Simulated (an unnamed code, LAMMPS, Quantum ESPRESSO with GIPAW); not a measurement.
# 27Al and 11B NMR of a model of aluminoborate glass, part 3 of 3

LAMMPS, the unnamed code and Quantum ESPRESSO with GIPAW; PBE.

So far. Step 3 (Electric field gradients): The largest coupling is 7.2 MHz, on O27 (bridging B-O-B).

**5. Shieldings**

Level of this step: DFT, PBE, plane-wave PAW (pslibrary 1.0.0 recipes), scalar-relativistic, GIPAW shieldings (Quantum ESPRESSO with GIPAW).

A weak, long-wave magnetic field induces currents, and the field that they make at each nucleus is its shielding.

Contents of nmr.in:

```
&inputgipaw
  job = 'nmr'
  prefix = 'x'
  tmp_dir = './tmp/'
  restart_mode = 'from_scratch'
  verbosity = 'low'
  q_gipaw = 0.01
  spline_ps = .true.
  conv_threshold = 1.0d-12
  use_nmr_macroscopic_shape = .true.
  pawproj(1) = .true.
  pawproj(2) = .true.
  pawproj(3) = .true.
  pawproj(4) = .true.
  pawproj(5) = .true.
/
```

On the command line:

```bash
> mpirun -np 4 gipaw.x -in nmr.in > nmr.out
```

Log:

```text
[banner, memory and clock lines left out]
[a note of our patched build left out]

     Parallelizing q-star over 1 images

     IMPORTANT: XC functional enforced from input :
     Exchange-correlation= PBE
                           (   1   4   3   4   0   0   0)
     Any further DFT definition will be discarded
     Please, verify this is what you really want

     Check: negative core charge=   -0.000004

     negative rho (up, down):  1.384E-04 0.000E+00
[...]
projs nearly linearly dependent: l=0  n1,n2= 1, 2  s=  0.99170024
[...]
alpha_pv=     86.4978 eV

     spline_ps is .false., expect some extrapolation errors

     q-space interpolation up to    60.00 Rydberg

     GIPAW job: nmr
     NMR macroscopic correction: yes
             0.6667          0.0000          0.0000
             0.0000          0.6667          0.0000
             0.0000          0.0000          0.6667
[...]
Computing the magnetic susceptibility     isolve=0    ethr=  0.1000E-11
     Starting from scratch
     k-point #    1 of     1      pool #  1

     End of magnetic susceptibility calculation

     f-sum rule (1st term):
          -162.8249          0.1262          0.0688
             0.1128       -162.8077          0.1088
             0.0652          0.1121       -162.8225

     f-sum rule (2nd term):
            -3.5612          0.0026         -0.0021
             0.0016         -3.5369         -0.0100
            -0.0014         -0.0103         -3.5447

     f-sum rule (should be  -166.3635):
          -166.3861          0.1288          0.0667
             0.1144       -166.3446          0.0988
             0.0638          0.1018       -166.3672

[... susceptibilities left out ...]
     Contributions to the NMR chemical shifts: -------------------------------

     Macroscopic shape contribution in ppm:                    7.72
             7.6037          0.0065          0.0155
             0.0264          7.7710          0.0124
            -0.0041          0.0099          7.7716

     Core contribution in ppm:

     Atom  1  Al  pos: (  0.946264  0.424086  0.422497)  core sigma:         766.76
     Atom  2  Al  pos: (  0.664833  0.964933  0.911321)  core sigma:         766.76
     Atom  3  B   pos: (  0.355266  0.697105  0.780956)  core sigma:         165.26
     Atom  4  B   pos: (  0.029451  0.734994  0.950954)  core sigma:         165.26
     Atom  5  B   pos: (  0.037890  0.803429  0.317301)  core sigma:         165.26
     Atom  6  B   pos: (  0.606675  0.934487  0.315829)  core sigma:         165.26
     Atom  7  B   pos: (  0.318743  0.405743  0.542890)  core sigma:         165.26
     Atom  8  B   pos: (  0.481877  0.585649  0.265209)  core sigma:         165.26
     Atom  9  B   pos: (  0.620530  0.199228  0.582843)  core sigma:         165.26
     Atom 10  B   pos: (  0.042990  0.365503  0.045580)  core sigma:         165.26
     Atom 11  Ca  pos: (  0.187163  0.074798  0.694045)  core sigma:        1265.05
     Atom 12  Ca  pos: (  0.707942  0.525277  0.812614)  core sigma:        1265.05
     Atom 13  Li  pos: (  0.394273  0.357865  0.952110)  core sigma:           0.00
     Atom 14  Li  pos: (  0.670753  0.281342  0.229322)  core sigma:           0.00
     Atom 15  Li  pos: (  0.121702  0.086498  0.197487)  core sigma:           0.00
     Atom 16  Li  pos: (  0.864181  0.859862  0.571013)  core sigma:           0.00
     Atom 17  O   pos: (  0.947695  0.308551  0.204537)  core sigma:         271.07
     Atom 18  O   pos: (  0.619074  0.025607  0.146474)  core sigma:         271.07
     Atom 19  O   pos: (  0.392114  0.518880  0.716636)  core sigma:         271.07
     Atom 20  O   pos: (  0.342237  0.502430  0.367596)  core sigma:         271.07
     Atom 21  O   pos: (  0.658477  0.176753  0.787486)  core sigma:         271.07
[...]
Atom 35  O   pos: (  0.867002  0.828719  0.862340)  core sigma:         271.07

     Bare contribution in ppm:

[...]
B      10    anisotropy:     25.45    eta:    0.8728
[...]
Atom 11  Ca  pos: (  0.187163  0.074798  0.694045)  Total sigma:        1071.03
[...]
Ca     11    anisotropy:    -95.39    eta:    0.3245
[...]
Atom 12  Ca  pos: (  0.707942  0.525277  0.812614)  Total sigma:        1079.97
[...]
Ca     12    anisotropy:    -67.81    eta:    0.3566
[...]
Atom 13  Li  pos: (  0.394273  0.357865  0.952110)  Total sigma:          87.84
[...]
Li     13    anisotropy:     12.17    eta:    0.5506
[...]
Atom 14  Li  pos: (  0.670753  0.281342  0.229322)  Total sigma:          88.54
[...]
Li     14    anisotropy:      5.33    eta:    0.6498
[...]
Atom 15  Li  pos: (  0.121702  0.086498  0.197487)  Total sigma:          87.75
[...]
Li     15    anisotropy:     11.29    eta:    0.6413
[...]
Atom 16  Li  pos: (  0.864181  0.859862  0.571013)  Total sigma:          87.84
[...]
Atom 17  O   pos: (  0.947695  0.308551  0.204537)  Total sigma:         193.75
[...]
O      17    anisotropy:   -100.55    eta:    0.5851
[...]
Atom 18  O   pos: (  0.619074  0.025607  0.146474)  Total sigma:         198.90
[...]
O      18    anisotropy:   -125.74    eta:    0.2201
[...]
Atom 19  O   pos: (  0.392114  0.518880  0.716636)  Total sigma:         156.83
[...]
O      19    anisotropy:    101.99    eta:    0.9218
[...]
Atom 20  O   pos: (  0.342237  0.502430  0.367596)  Total sigma:         162.14
[...]
O      20    anisotropy:    -85.19    eta:    0.5025
[...]
Atom 21  O   pos: (  0.658477  0.176753  0.787486)  Total sigma:         185.04
[...]
O      21    anisotropy:     52.84    eta:    0.6282
[...]
Atom 22  O   pos: (  0.170053  0.244209  0.976535)  Total sigma:         138.99
[...]
O      22    anisotropy:   -171.74    eta:    0.8805
[...]
Atom 23  O   pos: (  0.082984  0.951264  0.426674)  Total sigma:         127.63
[...]
O      23    anisotropy:   -172.67    eta:    0.7604
[...]
Atom 24  O   pos: (  0.729502  0.359432  0.516645)  Total sigma:         183.56
[...]
O      24    anisotropy:     49.34    eta:    0.3693
[...]
Atom 25  O   pos: (  0.670748  0.020948  0.477545)  Total sigma:         172.99
[...]
O      25    anisotropy:   -104.91    eta:    0.8275
[...]
Atom 26  O   pos: (  0.538586  0.758739  0.332663)  Total sigma:         145.96
[...]
O      26    anisotropy:   -143.13    eta:    0.6433
[...]
Atom 27  O   pos: ( -0.010845  0.532434  0.963455)  Total sigma:         151.85
[...]
O      27    anisotropy:    101.45    eta:    0.0332
[...]
Atom 28  O   pos: (  0.125128  0.361178  0.570432)  Total sigma:         176.83
[...]
O      28    anisotropy:     50.77    eta:    0.8664
[...]
Atom 29  O   pos: (  0.931499  0.664484  0.395154)  Total sigma:         193.06
[...]
O      29    anisotropy:   -120.33    eta:    0.7340
[...]
Atom 30  O   pos: (  0.553297  0.499562  0.111112)  Total sigma:         150.28
[...]
O      30    anisotropy:   -155.88    eta:    0.4590
[...]
Atom 31  O   pos: (  0.422228  0.227673  0.553405)  Total sigma:         141.28
[...]
O      31    anisotropy:    -68.58    eta:    0.4141
[...]
Atom 32  O   pos: (  0.080604  0.819249  0.128713)  Total sigma:         174.70
[...]
O      32    anisotropy:    -92.19    eta:    0.4868
[...]
Atom 33  O   pos: (  0.506731  0.807882  0.808005)  Total sigma:         154.34
[...]
O      33    anisotropy:    119.40    eta:    0.8588
[...]
Atom 34  O   pos: (  0.183429  0.767532  0.817827)  Total sigma:         134.08
[...]
O      34    anisotropy:     98.30    eta:    0.7521
[...]
Atom 35  O   pos: (  0.867002  0.828719  0.862340)  Total sigma:         187.99
[...]
O      35    anisotropy:    -29.12    eta:    0.6950
[...]
```

This build of gipaw.x prints that it isn't audited and that its numbers are no references by themselves.

The f-sum rule, a check on cutoff and mesh, is missed by at most 0.023 electrons on its diagonal, or 6.5e-4 an atom. Its off-diagonal terms don't vanish on a single k-point.

**6. Sites, surroundings and shifts**

A spectrum shows classes of sites and no single atoms, so each atom is labelled by its neighbours.

To turn shieldings into shifts, lines fitted to measured solids are used. 27Al: δ = (560.1 − σ) / 0.902, zero at aqueous Al3+, fitted to 7 measured sites in Al2O3, Al2PO4(OH)3, Al2SiO5, AlOOH, AlPO4 and Na2Al2B2O7, with a scatter of 4.1 ppm (standard error over the points kept); 11B: δ = (94.1 − σ) / 0.982, zero at BF3·OEt2, fitted to 4 measured sites in BN, Ca(BH4)2, CaB2Si2O8 and Na2Al2B2O7, with a scatter of 0.18 ppm (standard error over the points kept); 7Li: δ = (88.01 − σ), zero at aqueous Li+, fitted to 7 measured sites in Li2CO3, Li2O, Li2S, Li2Si2O5, Li3PO4, LiF and SrLi2SiO4, with a scatter of 0.55 ppm (standard error over the points kept). Those crystals were relaxed in atoms and cell by the unnamed code on the PAW set used for this model (soft_2). The σ that goes into the lines is σ_iso plus the shape term of a spherical sample, 7.7 ppm here. No line is used for 43Ca: fewer than four measured compounds were at hand. NaBH4 (an ordered model of a disordered phase, 8 ppm off the line) was left out of the boron fit.

The shape term of the log (7.72 ppm) is taken off the shieldings. Neighbours count within bond cut-offs, each next neighbour once, also across a shared edge; Qn counts bridges to any network cation, and angles are those at anions between two network cations; modifiers count anions within a fixed reach (Li 2.6, Na and Ca 3.0, Sr 3.2, Ba 3.4, K 3.45 Å to O), and bonds to H stay out of an anion's mean; (×n) marks like atoms. Qn is a tetrahedron with n bridging anions; a number in brackets is a coordination number. C_Q is for 27Al, 11B, 7Li, 17O and 43Ca.

```tsv
atom	surroundings	further	mean bond (Å)	bridge angle (°)	σ_iso (ppm)	span (ppm)	δ_iso (ppm)	C_Q (MHz)	η_Q
Al1	Al[4]	next 4 B	1.755	133	490.8	26.8	68.3	-5.54	0.72
Al2	Al[4]	next 4 B	1.777	142	496.2	43.4	62.3	4.67	0.69
B3	B[3]	next 1 Al, 2 B	1.374	144	71.9	4.3	14.7	2.63	0.02
B4	B[4]	next 1 Al, 3 B	1.484	141	87.9	5.9	-1.6	0.43	0.44
B5	B[3]	next 1 Al, 1 B	1.381	138	71.2	23.7	15.5	2.36	0.35
B6	B[3]	next 1 Al, 2 B	1.384	142	73.6	7.3	13.0	2.42	0.10
B7	B[4]	next 1 Al, 3 B	1.492	131	87.5	10.1	-1.1	0.87	0.58
B8	B[3]	next 2 B	1.385	147	73.7	35.4	12.9	2.49	0.37
B9	B[4]	next 2 Al, 2 B	1.494	133	85.2	6.0	1.2	0.56	0.54
B10	B[3]	next 1 Al, 1 B	1.384	135	67.6	32.9	19.1	2.65	0.33
Ca11	Ca[5]	-	2.313	-	1063	106	-	-5.81	0.26
Ca12	Ca[7]	-	2.442	-	1072	76	-	-3.67	0.96
Li13	Li[4]	-	2.096	-	80.12	14.5	0.17	0.296	0.87
Li14	Li[5]	-	2.148	-	80.83	6.4	-0.53	0.155	0.85
Li15	Li[4]	-	1.992	-	80.03	13.6	0.26	-0.276	0.94
Li16	Li[4]	-	2.000	-	80.13	6.9	0.17	-0.137	0.79
O17	bridging Al-O-B	near 2 Li	1.587	126	186.0	-	-	4.37	0.87
O18	bridging Al-O-B	near 1 Li	1.584	137	191.2	-	-	-4.73	0.70
O19	bridging B-O-B	near 1 Ca, 1 Li	1.488	132	149.1	-	-	-5.85	0.93
O20	bridging B-O-B	-	1.418	139	154.4	-	-	-6.93	0.78
O21	bridging Al-O-B	near 1 Ca, 1 Li	1.638	126	177.3	-	-	-4.37	0.55
O22	non-bridging B-O	near 1 Ca, 2 Li	1.360	-	131.3	-	-	4.47	0.59
O23	non-bridging B-O	near 1 Ca, 2 Li	1.364	-	119.9	-	-	-3.26	0.99
O24	bridging Al-O-B	near 1 Ca, 1 Li	1.620	143	175.8	-	-	-5.03	0.30
O25	bridging B-O-B	near 2 Li	1.467	135	165.3	-	-	-6.91	0.75
O26	bridging B-O-B	-	1.381	154	138.2	-	-	-7.05	0.57
O27	bridging B-O-B	near 1 Ca	1.443	145	144.1	-	-	-7.23	0.86
O28	bridging Al-O-B	near 1 Ca	1.589	125	169.1	-	-	-4.89	0.34
O29	bridging Al-O-B	near 1 Li	1.563	137	185.3	-	-	-4.61	0.77
O30	non-bridging B-O	near 1 Ca, 2 Li	1.372	-	142.6	-	-	4.40	0.80
O31	bridging B-O-B	near 1 Ca	1.472	128	133.6	-	-	-6.05	0.55
O32	bridging B-O-B	near 1 Li	1.431	140	167.0	-	-	-6.60	0.06
O33	bridging Al-O-B	near 1 Ca	1.568	161	146.6	-	-	-4.63	0.73
O34	bridging B-O-B	near 1 Ca	1.425	138	126.4	-	-	-6.57	0.85
O35	bridging Al-O-B	near 1 Ca, 1 Li	1.643	143	180.3	-	-	-4.79	0.24
```

Gathered by surroundings (P_Q = |C_Q| (1 + η²/3)^½):

```tsv
nucleus	surroundings	atoms	scale	mean (ppm)	range (ppm)	mean P_Q (MHz)
27Al	Al[4]	2	δ_iso	65.3	62.3 to 68.3	5.51
11B	B[3]	5	δ_iso	15.0	12.9 to 19.1	2.54
11B	B[4]	3	δ_iso	-0.5	-1.6 to 1.2	0.65
7Li	Li[4]	3	δ_iso	0.20	0.17 to 0.26	0.265
7Li	Li[5]	1	δ_iso	-0.53	-	0.173
17O	non-bridging B-O	3	σ_iso	131.2	119.9 to 142.6	4.44
17O	bridging B-O-B	8	σ_iso	147.3	126.4 to 167.0	7.20
17O	bridging Al-O-B	8	σ_iso	176.5	146.6 to 191.2	4.95
43Ca	Ca[5]	1	σ_iso	1063	-	5.88
43Ca	Ca[7]	1	σ_iso	1072	-	4.20
```

Simulated spectrum: 27Al fast MAS, 16.4 T (182.1 MHz), central transition to second order, lines broadened by 4 ppm; rigid lattice, with dipolar and J couplings and satellite transitions left out.

δ (ppm), intensity and a bar:
```
     84.8       0.00 
     83.4       0.00 
     81.9       0.00 
     80.5       0.00 
     79.1       0.00 
     77.7       0.01 
     76.2       0.01 
     74.8       0.01 
     73.4       0.01 
     72.0       0.02 #
     70.5       0.04 #
     69.1       0.10 ###
     67.7       0.20 ######
     66.3       0.31 #########
     64.8       0.43 #############
     63.4       0.60 ##################
     62.0       0.81 ########################
     60.6       0.96 #############################
     59.1       1.00 ##############################
     57.7       0.94 ############################
     56.3       0.76 #######################
     54.9       0.52 ###############
     53.4       0.30 #########
     52.0       0.15 #####
     50.6       0.07 ##
     49.2       0.03 #
     47.7       0.02 #
     46.3       0.01 
     44.9       0.01 
     43.5       0.01 
     42.0       0.01 
     40.6       0.00 
     39.2       0.00 
     37.8       0.00 
     36.3       0.00 
     35.0       0.00
```

Well-separated maxima, weaker and overlapping ones left out (ppm: height): 59.1: 1.00.

Simulated spectrum: 11B fast MAS, 16.4 T (224.1 MHz), central transition to second order, lines broadened by 1.2 ppm; rigid lattice, with dipolar and J couplings and satellite transitions left out.

δ (ppm), intensity and a bar:
```
     24.1       0.00 
     23.2       0.00 
     22.3       0.00 
     21.4       0.00 
     20.5       0.00 
     19.6       0.01 
     18.7       0.04 #
     17.8       0.11 ###
     16.8       0.15 ####
     15.9       0.13 ####
     15.0       0.19 ######
     14.1       0.33 ##########
     13.2       0.42 #############
     12.3       0.48 ##############
     11.5       0.58 #################
     11.4       0.58 #################
     10.4       0.49 ###############
      9.5       0.43 #############
      8.6       0.34 ##########
      7.7       0.16 #####
      6.8       0.08 ##
      5.9       0.04 #
      5.0       0.02 #
      4.1       0.01 
      3.1       0.01 
      2.2       0.06 ##
      1.3       0.46 ##############
      1.1       0.53 ################
      0.4       0.26 ########
     -0.5       0.17 #####
     -1.4       0.94 ############################
     -1.7       1.00 ##############################
     -2.3       0.41 ############
     -3.3       0.04 #
     -4.2       0.01 
     -5.1       0.01 
     -6.0       0.00 
     -6.9       0.00 
     -7.7       0.00
```

Well-separated maxima, weaker and overlapping ones left out (ppm: height): 11.5: 0.58, 1.1: 0.53, -1.7: 1.00.

Simulated spectrum: 7Li fast MAS, 16.4 T (271.4 MHz), central transition to second order, lines broadened by 1.2 ppm; rigid lattice, with dipolar and J couplings and satellite transitions left out.

δ (ppm), intensity and a bar:
```
     5.10       0.00 
     4.80       0.00 
     4.50       0.00 
     4.19       0.01 
     3.89       0.01 
     3.59       0.01 
     3.29       0.01 
     2.99       0.01 
     2.69       0.01 
     2.39       0.02 
     2.09       0.02 #
     1.79       0.03 #
     1.49       0.06 ##
     1.19       0.15 #####
     0.89       0.35 ##########
     0.59       0.66 ####################
     0.29       0.93 ############################
     0.09       1.00 ##############################
    -0.01       0.99 ##############################
    -0.31       0.82 ########################
    -0.61       0.57 #################
    -0.91       0.34 ##########
    -1.21       0.17 #####
    -1.51       0.08 ##
    -1.81       0.04 #
    -2.11       0.02 #
    -2.41       0.02 
    -2.71       0.01 
    -3.01       0.01 
    -3.31       0.01 
    -3.61       0.01 
    -3.91       0.01 
    -4.21       0.01 
    -4.51       0.00 
    -4.81       0.00 
    -5.11       0.00 
    -5.39       0.00
```

Well-separated maxima, weaker and overlapping ones left out (ppm: height): 0.09: 1.00.

**7. What the settings change**

One setting is changed on the same model to see how far the values hang on it.

Mean and r.m.s. change of σ_iso (ppm) by element against the run above.

```tsv
run	Al mean	Al r.m.s.	B mean	B r.m.s.	Li mean	Li r.m.s.	O mean	O r.m.s.	Ca mean	Ca r.m.s.
cutoff 45 Ry	+0.0	0.0	-0.1	0.1	+0.0	0.0	-0.3	0.3	-5.3	5.3
```

**8. Beside measured glasses**

The compositions differ from the model's, so these are comparisons of like units and no test of the model as a whole.

```tsv
nucleus	unit	quantity	model, mean	atoms	measured	in	source
11B	B[4]	δ_iso	-0.5 ppm	3	0 ppm	magnesium, lithium, and sodium aluminoborate glasses	“Structural Dependence of Chemical Durability in Modified Aluminoborate Glasses” (2018; arxiv:1805.05191)
```

**9. Summary of results**

```yaml
non_bridging_anions_per_network_cation: 0.30
share_of_four_coordinate_boron: 3 of 8
27al_al_with_4_neighbours: 2 atoms, mean δ_iso 65.3 ppm, mean P_Q 5.51 MHz
11b_b_with_3_neighbours: 5 atoms, mean δ_iso 15.0 ppm, mean P_Q 2.54 MHz
11b_b_with_4_neighbours: 3 atoms, mean δ_iso -0.5 ppm, mean P_Q 0.65 MHz
7li_li_with_4_neighbours: 3 atoms, mean δ_iso 0.20 ppm, mean P_Q 0.27 MHz
7li_li_with_5_neighbours: 1 atom, mean δ_iso -0.53 ppm, mean P_Q 0.17 MHz
17o_non_bridging_b_o: 3 atoms, mean σ_iso 131.2 ppm, mean P_Q 4.44 MHz
17o_bridging_b_o_b: 8 atoms, mean σ_iso 147.3 ppm, mean P_Q 7.20 MHz
17o_bridging_al_o_b: 8 atoms, mean σ_iso 176.5 ppm, mean P_Q 4.95 MHz
43ca_ca_with_5_neighbours: 1 atom, mean σ_iso 1063 ppm, mean P_Q 5.88 MHz
43ca_ca_with_7_neighbours: 1 atom, mean σ_iso 1072 ppm, mean P_Q 4.20 MHz
```

In words: The 35 atoms fall into 10 classes of surroundings; 27Al covers δ_iso 62.3 to 68.3 ppm over Al[4]. Higher coordination shields B: the mean shift drops by 16 ppm for each further neighbour. Planar BO3 has the far larger coupling (P_Q 2.5 against 0.6 MHz), which broadens its line and pulls it towards the narrow BO4 line, the more so the weaker the magnet. Non-bridging oxygens have smaller couplings than bridging ones (mean P_Q 4.4 against 6.1 MHz), as their bonds to the modifiers are more ionic. Over the 5 sites of class B[3], δ_iso falls with the mean bridging angle, by 0.48 ppm for each degree (correlation -0.86; few points, so a rough guide). The cell shrank by 2.1 % in volume. With cutoff 45 Ry the shieldings of Ca move most, by 5.3 ppm r.m.s. The model's mean 11B shift in B[4] lies 0.5 ppm from the measured value. Not shown: 1 further run without a result: gipaw.x (a density cutoff of four times the waves' on PAW files) reached its time limit. The shares of structural units belong to this one small cell, cooled at 20 K/ps, and are not those of a real glass; strain and the lack of motion tend to raise C_Q of tetrahedral and modifier sites. The cell's shape was held, which leaves principal stresses that differ by up to 7.8 GPa. In tests on four oxide crystals this set-up gave field gradients 4 to 9 % above those of a second PAW code at oxygen, and 6 % below at Al in corundum. Semilocal functionals place the empty d states of Ca too low, which deshields neighbouring O and F too much. The response used a single k-point, (¼, ¼, ¼). In tests on three oxide cells of about 25 atoms that left errors of 1 to 3.5 ppm on Si and Al, under 1 ppm on B, Li and H and 5 to 12 ppm on O (r.m.s., against a shifted 2×2×2 mesh); other nuclei were not tested. Spans missed by up to 10 ppm on Si and Al and by tens of ppm on O, so none are given for anions.

[Banner, clock, file and message-heading lines were taken out of the pw.x and gipaw.x logs.]

[Logs are printed without paths, hosts, clocks, repeated set-up lines and the standing remarks that a program may print on its own settings, such as how far it seeks lower states.]

[Hosts, paths, dates, database ids (printed as entryN), source tags and the programs' standing remarks are cut or masked in the printed files.]

[Where a shifted k mesh is named, it is that of the shielding runs; field gradients and relaxations by the unnamed code can have run on the unshifted mesh.]

[This study's Quantum ESPRESSO runs used a patched development version (8.0dev).]
